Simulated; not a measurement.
# Dy (P6_3/mmc): coupling and resistivity by level of theory, part 2 of 4

Each step names its level of theory.

So far. Step 2 (Tight relaxation): The largest force is now zero by symmetry and the largest stress component 0.0038 GPa. Step 3 (Tight relaxation (PBEsol, norm-conserving …): The largest force is now zero by symmetry and the largest stress component 0.0021 GPa, small enough for phonons.

### 4. Resistivity: PBEsol at its own relaxed cell (continued)

Level of this step: DFT PBEsol, scalar-relativistic, plane waves, norm-conserving pseudopotentials, 4f of the trivalent lanthanide in the core.

Solved on the 3×3×2 mesh alone; all other wavevectors are interpolated. The phonon branches at the labelled points (cm⁻¹):

```
    point  branch 1  branch 2  branch 3  branch 4  branch 5  branch 6
        Γ         0         0         0        66        66       107
  halfway        41        45        67        81        83       109
        M        52        56        89        92        98       103
  halfway        60        60        82        90        94       102
        K        71        71        74        74        92       103
  halfway        49        57        61        83        90       107
        Γ         0         0         0        66        66       107
  halfway        26        26        49        61        61       102
        A        47        47        47        47        84        84
  halfway        63        63        65        65        93        93
        L        63        63        70        70       108       108
  halfway        46        46        84        84       105       105
        H        35        35        94        94       100       100
  halfway        56        56        74        74        95        95
        A        47        47        47        47        84        84
jump to L        63        63        70        70       108       108
  halfway        53        57        84        85        98       109
        M        52        56        89        92        98       103
jump to H        35        35        94        94       100       100
  halfway        49        49        92        92        92       100
        K        71        71        74        74        92       103
```

The phonon branches as a text plot (rows in cm⁻¹):

```
    108 |******          *******         ****           ****
    103 |      *********        *       *    ** **       *  *  **
     99 |       ***     *        *     *       *  *       * ***
     94 |     ***    *                *       ***  *       ******
     89 |    ******** ****        *          *      *      **
     85 |    * *  *      **        ***           *   ***  *    *
     80 |   * *    ** *   *       *         *     *      *
     76 |   **      ****   *               *       *     *      *
     71 | **         *  *   *            **             *
     66 |*          * ***    *** *    ***           *   *       *
     62 |          *   * *      *     *  **          *  **
     57 |   *   ***     ***      *   *     *       ****   * *  *
     53 |     ****                * **            *   *  ****
     48 |    ***         ***    *  *        *    *     *
     44 |  * *            *       *          *                *
     39 |   *                                 * *            *
     34 |   *              **    *             *
     30 | **
     25 |                   *   *
     21 | *                    *
     16 |*                   *
     11 |*                   * *
      7 |
      2 |                     *
         Γ      M    K        Γ   A       L    H       A|L M|H  K
```

Eliashberg function α²F against phonon energy; read off at these points:

| phonon energy (meV) | α²F | α²F tr |
| --- | --- | --- |
| 0.750 | 0 | 0 |
| 1.000 | 1.0e-4 | 0 |
| 1.250 | 3.3e-4 | 1.0e-4 |
| 1.500 | 6.4e-4 | 2.7e-4 |
| 1.750 | 0.00135 | 5.3e-4 |
| 2.000 | 0.00296 | 0.00128 |
| 2.250 | 0.00504 | 0.00223 |
| 2.500 | 0.00743 | 0.00361 |
| 2.750 | 0.0103 | 0.00535 |
| 3.000 | 0.0136 | 0.00762 |
| 3.250 | 0.0178 | 0.0106 |
| 3.500 | 0.0227 | 0.0144 |
| 3.750 | 0.0289 | 0.0194 |
| 4.000 | 0.0355 | 0.0246 |
| 4.250 | 0.0428 | 0.0307 |
| 4.500 | 0.0517 | 0.0381 |
| 4.750 | 0.0804 | 0.0655 |
| 5.000 | 0.145 | 0.131 |
| 5.250 | 0.229 | 0.223 |
| 5.500 | 0.301 | 0.309 |
| 5.750 | 0.442 | 0.485 |
| 6.000 | 0.583 | 0.670 |
| 6.250 | 0.586 | 0.661 |
| 6.500 | 0.602 | 0.664 |
| 6.596 | 0.614 | 0.673 |
| 6.750 | 0.561 | 0.607 |
| 7.000 | 0.542 | 0.578 |
| 7.250 | 0.566 | 0.615 |
| 7.500 | 0.475 | 0.533 |
| 7.750 | 0.461 | 0.487 |
| 8.000 | 0.361 | 0.364 |
| 8.250 | 0.301 | 0.289 |
| 8.500 | 0.317 | 0.294 |
| 8.750 | 0.368 | 0.357 |
| 9.000 | 0.429 | 0.440 |
| 9.250 | 0.505 | 0.562 |
| 9.500 | 0.487 | 0.535 |
| 9.750 | 0.391 | 0.428 |
| 10.000 | 0.347 | 0.378 |
| 10.250 | 0.355 | 0.394 |
| 10.500 | 0.353 | 0.391 |
| 10.750 | 0.354 | 0.394 |
| 11.000 | 0.321 | 0.358 |
| 11.250 | 0.303 | 0.337 |
| 11.500 | 0.317 | 0.353 |
| 11.750 | 0.328 | 0.368 |
| 12.000 | 0.417 | 0.478 |
| 12.085 | 0.468 | 0.539 |
| 12.250 | 0.421 | 0.493 |
| 12.500 | 0.532 | 0.630 |
| 12.750 | 0.723 | 0.838 |
| 12.823 | 0.832 | 0.962 |
| 13.000 | 0.602 | 0.665 |
| 13.250 | 0.264 | 0.301 |

Resistivity, by row:

| T (K) | ρ_xx (μΩ cm) | ρ_yy | ρ_zz | ρ by Ziman's lowest order, mean | ρ by relaxation times, mean | within 2 % of the coarser mesh |
| --- | --- | --- | --- | --- | --- | --- |
| 20 | 0.7367 | 0.7367 | 0.4341 | 0.9185 | 0.6397 | no |
| 50 | 7.588 | 7.588 | 4.509 | 7.037 | 6.439 | no |
| 80 | 15.14 | 15.14 | 8.976 | 13.56 | 12.82 | no |
| 100 | 19.94 | 19.94 | 11.8 | 17.76 | 16.87 | no |
| 150 | 31.52 | 31.52 | 18.58 | 28.02 | 26.66 | no |
| 200 | 42.87 | 42.87 | 25.18 | 38.13 | 36.23 | no |
| 273 | 59.33 | 59.33 | 34.7 | 52.88 | 50.12 | no |
| 300 | 65.43 | 65.43 | 38.2 | 58.37 | 55.25 | no |
| 400 | 88.14 | 88.14 | 51.15 | 78.87 | 74.37 | no |
| 500 | 111.1 | 111.1 | 64.13 | 99.74 | 93.67 | no |
| 600 | 134.4 | 134.4 | 77.16 | 121 | 113.1 | no |
| 800 | 181.2 | 181.2 | 103.6 | 164.5 | 152.4 | no |

Some points of the scattering mesh along the symmetry lines, up to three branches each (those of largest λ), at most 39 rows; the frequencies are those of the scattering step, which can differ from the solved and plainly interpolated ones; single rows converge slowly. Mode couplings:

| q1 | q2 | q3 | branch | ħω (meV) | λ_q | half width (meV) |
| --- | --- | --- | --- | --- | --- | --- |
| 0.3333 | 0 | 0 | 1 | 5.89 | 0.185 | 0.0345 |
| 0.3333 | 0 | 0 | 3 | 10.25 | 0.192 | 0.109 |
| 0.3333 | 0 | 0 | 5 | 11.44 | 0.155 | 0.109 |
| 0.3333 | 0.3333 | 0 | 1 | 9.21 | 0.246 | 0.112 |
| 0.3333 | 0.3333 | 0 | 2 | 9.21 | 0.246 | 0.112 |
| 0.3333 | 0.3333 | 0 | 3 | 9.25 | 0.245 | 0.112 |
| 0 | 0 | 0.125 | 3 | 2.9 | 0.087 | 0.00394 |
| 0 | 0 | 0.125 | 4 | 7.55 | 0.123 | 0.0376 |
| 0 | 0 | 0.125 | 5 | 7.55 | 0.123 | 0.0376 |
| 0.0833 | 0 | 0.5 | 1 | 5.94 | 0.0864 | 0.0164 |
| 0.0833 | 0 | 0.5 | 3 | 6.06 | 0.111 | 0.022 |
| 0.0833 | 0 | 0.5 | 4 | 6.06 | 0.111 | 0.022 |
| 0.4167 | 0 | 0.5 | 1 | 7.81 | 0.23 | 0.0753 |
| 0.4167 | 0 | 0.5 | 2 | 7.81 | 0.23 | 0.0753 |
| 0.4167 | 0 | 0.5 | 3 | 8.63 | 0.151 | 0.0603 |
| 0.25 | 0.25 | 0.5 | 1 | 5.7 | 0.54 | 0.0941 |
| 0.25 | 0.25 | 0.5 | 2 | 5.7 | 0.54 | 0.0941 |
| 0.25 | 0.25 | 0.5 | 3 | 10.97 | 0.0974 | 0.0629 |
| 0.5 | 0 | 0.375 | 1 | 7.45 | 0.281 | 0.0837 |
| 0.5 | 0 | 0.375 | 3 | 8.76 | 0.186 | 0.0766 |
| 0.5 | 0 | 0.375 | 5 | 12.01 | 0.16 | 0.124 |
| 0.3333 | 0.3333 | 0.5 | 1 | 4.54 | 1.08 | 0.119 |
| 0.3333 | 0.3333 | 0.5 | 2 | 4.54 | 1.08 | 0.119 |
| 0.3333 | 0.3333 | 0.5 | 3 | 11.86 | 0.11 | 0.0833 |
| 0.3333 | 0.3333 | 0 | 1 | 9.21 | 0.246 | 0.112 |
| 0.3333 | 0.3333 | 0 | 2 | 9.21 | 0.246 | 0.112 |
| 0.3333 | 0.3333 | 0 | 3 | 9.25 | 0.245 | 0.112 |

Largest shares of lambda; single rows converge slowly. Strongest modes:

| q1 | q2 | q3 | star | branch | ħω (meV) | λ_q | half width (meV) |
| --- | --- | --- | --- | --- | --- | --- | --- |
| 0.25 | 0.3333 | 0.375 | 24 | 1 | 5.096 | 0.6215 | 0.08665 |
| 0.25 | 0.3333 | 0.375 | 24 | 2 | 6.016 | 0.4983 | 0.09682 |
| 0.1667 | 0.3333 | 0.375 | 24 | 1 | 5.72 | 0.4323 | 0.07593 |
| 0.25 | 0.3333 | 0.25 | 24 | 1 | 6.008 | 0.389 | 0.07539 |
| 0.25 | 0.3333 | -0.5 | 12 | 2 | 5.084 | 0.7196 | 0.09984 |
| 0.25 | 0.3333 | -0.5 | 12 | 1 | 5.084 | 0.7196 | 0.09984 |
| 0.08333 | 0.4167 | 0.375 | 24 | 1 | 6.517 | 0.3451 | 0.07867 |
| 0.1667 | 0.3333 | 0.25 | 24 | 1 | 5.891 | 0.3451 | 0.06429 |

300 K. The cumulative share of the conductivity by mean free path:

```csv
mean free path (nm),along x,along z
0.631,0.00472,2.7e-4
0.708,0.0105,7.7e-4
0.794,0.0164,0.00221
0.891,0.0252,0.0102
1,0.0363,0.0261
1.12,0.0619,0.0641
1.26,0.0939,0.116
1.41,0.153,0.283
1.58,0.238,0.463
1.78,0.379,0.625
2.00,0.488,0.762
2.24,0.666,0.842
2.51,0.784,0.871
2.82,0.917,0.921
3.16,0.999,0.939
```

Resistivity by mesh:

| mesh | T (K) | mean rho (μΩ cm) |
| --- | --- | --- |
| 12x12x8 | 20 | 0.6358 |
| 12x12x8 | 300 | 56.35 |
| 12x12x8 | 800 | 155.4 |
| 6x6x4 | 20 | 0.7788 |
| 6x6x4 | 300 | 71.06 |
| 6x6x4 | 800 | 191.3 |

No LO-TO term; unit eigenvectors of the mass-weighted matrix. Modes at Γ:

```csv
mode,frequency (cm⁻¹),symmetry
1,0.0,unnamed
2,0.0,unnamed
3,0.0,unnamed
4,65.7,E2g
5,65.7,E2g
6,106.6,B1g
```

Displacements in mode 5 (65.7 cm⁻¹), the largest set to 1:
```
Dy1  0.00 -1.00  0.00
Dy2  0.00  1.00  0.00
```

Displacements in mode 6 (106.6 cm⁻¹), the largest set to 1:
```
Dy1  0.00  0.00 -1.00
Dy2  0.00  0.00  1.00
```

Harmonic mean-square displacement, third of the trace. U eq, by row:

| T (K) | Dy1 U_eq (Å²) | Dy2 U_eq (Å²) |
| --- | --- | --- |
| 0 | 0.00153 | 0.00153 |
| 100 | 0.00388 | 0.00388 |
| 300 | 0.01099 | 0.01099 |
| 600 | 0.02186 | 0.02186 |

Some states were left unconverged by the eigensolver. By its own test the run is not converged in the mesh. λ = 0.890 and 56.4 μΩ cm at 300 K. The run's own test puts 38 % between its two finest meshes on the component of the resistivity at 300 K that moves most, so it is not converged.

### 5. Resistivity: the database cell, unrelaxed

The base functional is run at the starting cell, unrelaxed, so that the lattice constant is the database's and not the functional's.

This step: DFT PBE, scalar-relativistic, plane waves, norm-conserving pseudopotentials, 4f of the trivalent lanthanide in the core.

input.yaml

```yaml
crystal:
  lattice:
    - [3.5903, 0.0, 0.0]
    - [-1.79515, 3.1092910072, 0.0]
    - [0.0, 0.0, 5.6475]
  atoms:
    - { symbol: Dy, position: [0.3333333333, 0.6666666667, 0.25] }
    - { symbol: Dy, position: [0.6666666667, 0.3333333333, 0.75] }
kpoints:
  mp_grid: { grid: [9, 9, 4] }
hamiltonian:
  xc: pbe
  pseudopotentials:
    kind: nc
    paw: { Dy: "pseudopotentials/pbe/nc/lanthanide_3plus/Dy.nc.paw" }
scf:
  occupations: { method: methfessel_paxton, width: 0.2 }
output:
  eigenvalues: true
phonons:
  method: dfpt
  qmesh: [3, 3, 2]
  temperatures: { t_max: 1000, t_step: 50 }
  qpath:
    path:
      - [[0.0, 0.0, 0.0], [0.5, 0.0, 0.0], [0.33333333, 0.33333333, 0.0], [0.0, 0.0, 0.0], [0.0, 0.0, 0.5], [0.5, 0.0, 0.5], [0.33333333, 0.33333333, 0.5], [0.0, 0.0, 0.5]]
      - [[0.5, 0.0, 0.5], [0.5, 0.0, 0.0]]
      - [[0.33333333, 0.33333333, 0.5], [0.33333333, 0.33333333, 0.0]]
    npoints: 10
  electrical_resistivity:
    mesh: [12, 12, 8]
    temperatures: [20.0, 50.0, 80.0, 100.0, 150.0, 200.0, 273.0, 300.0, 400.0, 500.0, 600.0, 800.0]
  superconductivity: { mesh: [12, 12, 8], eliashberg_equations: false }
```

On the command line:

```sh
$ dft run input.yaml --threads 4 --pin off --max-ram 10240MiB --backend cpu --events-out ev --progress --plain --runs-dir out
```

Numbers of over 12 decimals in the logs are rounded to 6 here.

The log of the run:

```text
[...]
Crystal: 2 atoms, lattice volume = 63.045 Å³
Basis set: ecut = 625.861884 eV, 2273 PW (Γ), exchange–correlation on 60×60×96 points (8 copies of the dense FFT grid, shifted against one another)
Bands: 15, of which v1, the nominal top of the filled ones, is band 11 counted from 1 (10 counted from 0)
Symmetry: 24 space group operations
k-points: 36 of 324
[...]
SCF iter   1: F=—  HF=-2362.311127 eV  |F-HF|=—  |Δ(HF+E_count)|=         —  Δρ=1.21e-2  dr2=1.35e-1  ethr=3.10e-3  ⟨swp⟩=5.8  Hψ=2700  notcnv=0
[...]
SCF iter   9: F=-2362.280458 eV  HF=-2362.280458 eV  |F-HF|=0.00e0  |Δ(HF+E_count)|=  9.09e-13  S|Δr|=    0.00e0  Δρ=3.20e-8  dr2=5.58e-13  ethr=1.00e-12  ⟨swp⟩=11.0  Hψ=3653  notcnv=0
SCF 1 converged in 9 iterations: F = -2362.280458 eV  dr2 = 5.58e-13
[...]
SCF iter   1: F=—  HF=-2362.311127 eV  |F-HF|=—  |Δ(HF+E_count)|=         —  Δρ=1.21e-2  dr2=1.35e-1  ethr=3.10e-3  ⟨swp⟩=5.8  Hψ=2700  notcnv=0
[...]
SCF iter   9: F=-2362.280458 eV  HF=-2362.280458 eV  |F-HF|=9.09e-13  |Δ(HF+E_count)|=  9.09e-13  S|Δr|=    0.00e0  Δρ=3.21e-8  dr2=5.75e-13  ethr=1.00e-12  ⟨swp⟩=3.4  Hψ=1337  notcnv=0
SCF 2 converged in 9 iterations: F = -2362.280458 eV  dr2 = 5.75e-13
[...]
SCF converged after 9 iterations
[...]
Free energy (F): -2362.280458 eV
[...]
Internal energy: -2362.273683 eV  (E = F + TS)
E sigma→0 (E₀):  -2362.278764 eV
Entropy (-TS):   -0.006775 eV (-3.387 meV/atom)
Fermi energy:    10.320924 eV
[...]
--- Band table (eV; the first three rows and the last of 36) ---
  k-point 0: bands = [... 7 lower, -12.6252, 5.1800, 8.1122, 11.5298, 12.1124, 12.1124, 12.4444, 12.8103]
  k-point 1: bands = [... 7 lower, -12.6878, 5.6290, 7.8224, 11.1406, 11.9505, 11.9505, 12.0311, 12.4723]
  k-point 2: bands = [... 7 lower, -12.7264, 6.7601, 6.7601, 11.2764, 11.2764, 12.0260, 12.0260, 12.0260]
  k-point 35: bands = [... 7 lower, -12.7538, 9.7244, 9.7244, 9.9006, 9.9006, 10.8531, 10.8531, 13.2566]
[...]
ASR residual: 4.048e-5 → 0.000e0 eV/Å²; symmetrization residual: 5.684e-14 eV/Å²
  ASR residual per site (eV/Å²): 4.05e-5 4.05e-5
  Γ frequencies (cm⁻¹): 0.00 0.00 0.00 65.77 65.77 104.97
--- Phonons (arbitrary-q DFPT): 6 irreducible q on the 3×3×2 mesh ---
[...]
interpolated dispersion: 93 rows × 6 modes
[...]
--- Electrical resistivity: potentials and phonons of a 3×3×2 supercell ---
[...]
at the Fermi level of each mesh (of a tensor a third of its trace):
[...]
12×12×8                     1.8526              4.2026    0.7992    0.8724           7.845
          6×6×4                     1.8183              4.1040    0.7708    0.8834           8.131
  resistivity on the deck's mesh, µΩ·cm:
[...]
20.00     6.5088e-1              no     7.5084e-1     7.5084e-1     4.5098e-1       9.6702e-1         6.5486e-1
     50.00      7.1150e0              no      8.1445e0      8.1445e0      5.0560e0        7.6546e0          6.8671e0
     80.00      1.4198e1              no      1.6264e1      1.6264e1      1.0068e1        1.4725e1          1.3663e1
    100.00      1.8660e1              no      2.1387e1      2.1387e1      1.3208e1        1.9258e1          1.7953e1
    150.00      2.9380e1              no      3.3717e1      3.3717e1      2.0704e1        3.0267e1          2.8273e1
    200.00      3.9838e1              no      4.5782e1      4.5782e1      2.7950e1        4.1089e1          3.8353e1
    273.00      5.4934e1              no      6.3265e1      6.3265e1      3.8271e1        5.6801e1          5.2925e1
    300.00      6.0495e1              no      6.9727e1      6.9727e1      4.2030e1        6.2612e1          5.8297e1
    400.00      8.1072e1              no      9.3732e1      9.3732e1      5.5753e1        8.4225e1          7.8198e1
    500.00      1.0172e2              no      1.1794e2      1.1794e2      6.9282e1        1.0608e2          9.8179e1
    600.00      1.2246e2              no      1.4232e2      1.4232e2      8.2743e1        1.2826e2          1.1826e2
    800.00      1.6417e2              no      1.9132e2      1.9132e2      1.0987e2        1.7362e2          1.5852e2
[...]
not converged in the mesh (λ; λ_tr; the resistivity at 20 K by 22.07 %; the resistivity at 50 K by 31.34 %; the resistivity at 80 K by 33.34 %; the resistivity at 100 K by 33.78 %; the resistivity at 150 K by 34.40 %; the resistivity at 200 K by 34.95 %; the resistivity at 273 K by 35.45 %; the resistivity at 300 K by 35.48 %; the resistivity at 400 K by 35.29 %; the resistivity at 500 K by 34.33 %; the resistivity [...]
  vibrations of 18 cells: unjudged by the run; compare a larger repeat
[...]
--- Superconductivity: potentials and phonons of a 3×3×2 supercell ---
[...]
mesh         λ    ħω_log (meV)  μ* declared at (meV)
        12×12×8    0.7992           7.845                8.572
          6×6×4    0.7708           8.131                8.799
  λ by the species' shares of the modes' patterns: Dy 0.7992
[...]
0.08      4.833         5.057             -             -             -             -              -
      0.10      4.258         4.437             -             -             -             -              -
      0.12      3.705         3.849             -             -             -             -              -
      0.13      3.439         3.566             -             -             -             -              -
      0.14      3.179         3.293             -             -             -             -              -
      0.16      2.684         2.772             -             -             -             -              -
      0.20      1.799         1.851             -             -             -             -              -
[...]
vibrations of 18 cells: unjudged by the run; compare a larger repeat
[...]
```

Elapsed: 4.6 min, on 4 threads of Arm Neoverse V1, shared host; peak memory 2.2 GiB; 18 min of CPU time.

This step gave:

- volume per atom: 31.52 Å³
- zero point energy: 0.02812 eV/cell
- highest frequency, solved or plainly interpolated: 107.3 cm⁻¹
- resistivity at 300 K: 60.49 μΩ cm, mean of the axes
- coupling constant λ: 0.7992
- density of states at the Fermi level: 1.853 states/eV a spin and cell
- log mean phonon energy ħω_log: 7.845 meV
- transport coupling constant λ_tr: 0.8633, 0.8633, 0.8905 (xx, yy, zz)
- Drude plasma energy: 3.811, 3.811, 4.892 eV (xx, yy, zz)
- resistivity times mean free path: 12.64, 12.64, 6.984 × 10⁻¹⁶ Ω m² (xx, yy, zz)
- second-moment phonon energy ħω₂: 8.572 meV
- coupling λ by branch: 0.213, 0.185, 0.134, 0.113, 0.0842, 0.0707 (branches by rank of frequency)

Phonon-limited, linearised Boltzmann equation on a 12x12x8 mesh. Resistivity against temperature; values in μΩ cm:

```
temperature (K)  along x  along z
             20    0.751    0.451
             50     8.14     5.06
             80     16.3     10.1
            100     21.4     13.2
            150     33.7     20.7
            200     45.8     27.9
            273     63.3     38.3
            300     69.7     42.0
            400     93.7     55.8
            500      118     69.3
            600      142     82.7
            800      191      110
```

By its own test the run is not converged in the mesh. λ = 0.799 and 60.5 μΩ cm at 300 K. This session holds no earlier run at the same level of theory and cell to set it against. The run's own test puts 35 % between its two finest meshes on the component of the resistivity at 300 K that moves most, so it is not converged.

### 6. Relaxing tightly for phonons (PBE, norm-conserving pseudopotentials)

The cell is relaxed at this level, with tight thresholds.

input.yaml, the sections that differ from step 5:

```yaml
crystal:
  lattice:
    - [3.6141101413, 0.0, 0.0]
    - [-1.8070550706, 3.1299111944, 0.0]
    - [0.0, 0.0, 5.6026808796]
  atoms:
    - { symbol: Dy, position: [0.3333333333, 0.6666666667, 0.25] }
    - { symbol: Dy, position: [0.6666666667, 0.3333333333, 0.75] }
kpoints:
  mp_grid: { grid: [9, 9, 6] }
output:
  forces: true
  stress: true
  eigenvalues: true
relax:
  adjacent_minimum: "off"
  f_tol: 0.001
  max_steps: 60
  cell: { stress_tol: 0.01 }
# hamiltonian, scf: as in step 5
# phonons: removed
```

The log of the run:

```text
[the first part of the log is left out]
  E_kinetic    = 574.519476
  E_local      = -1125.521288  (includes V_loc(G=0)·N_el)
  E_nonlocal   = 47.637706
  E_hartree    = 325.986228
  E_xc         = -594.470591
  E_vxc        = -400.352830  (∫ρ·V_xc dr)
  E_ewald      = -1590.430344
  E_smearing   = -0.003626  (= −TS)
  E_closure    = 0.000000  (closes the sum)
  Σ components = -2362.282438   (vs F -2362.282438, Δ=0.00e0)
[...]
--- Stress (GPa, compression-positive) ---
       -0.003782       0.000000       0.000000
        0.000000      -0.003782       0.000000
        0.000000       0.000000       0.001795
  P = ⅓ Tr σ = -0.0019 GPa (-0.019 kbar)
--- Band table (eV; the first three rows and the last of 48) ---
[...]
--- Relaxed structure (3 steps of the walk, 3 accepted, 1 SCFs on fresh bases) ---
[...]
cell:  # Å, volume = 63.2814 Å³
    - [3.611868, -2.8849558708979378e-11, 0]
    - [-1.805934, 3.127969, 0]
    - [0, 0, 5.601207]
  atoms:
    - { symbol: Dy, position: [0.333333, 0.666667, 0.25] }
    - { symbol: Dy, position: [0.666667, 0.333333, 0.75] }
```

The job ended after 6.1 s (4 threads; peak memory 0.36 GiB; 23 s of CPU time).

Little changed from the start: no atom moved by 0.005 Å and no cell edge by 0.1 %.

Numbers from this step:

```yaml
pressure: -0.001923 GPa
volume_per_atom: 31.64 Å³
```

The largest force is now zero by symmetry and the largest stress component 0.0038 GPa, small enough for phonons.

[end of part 2 of 4]

[Logs are printed without paths, hosts, clocks, repeated set-up lines and the standing remarks that a program may print on its own settings, such as how far it seeks lower states.]

[Hosts, paths, dates, database ids (printed as entryN), source tags and the programs' standing remarks are cut or masked in the printed files.]
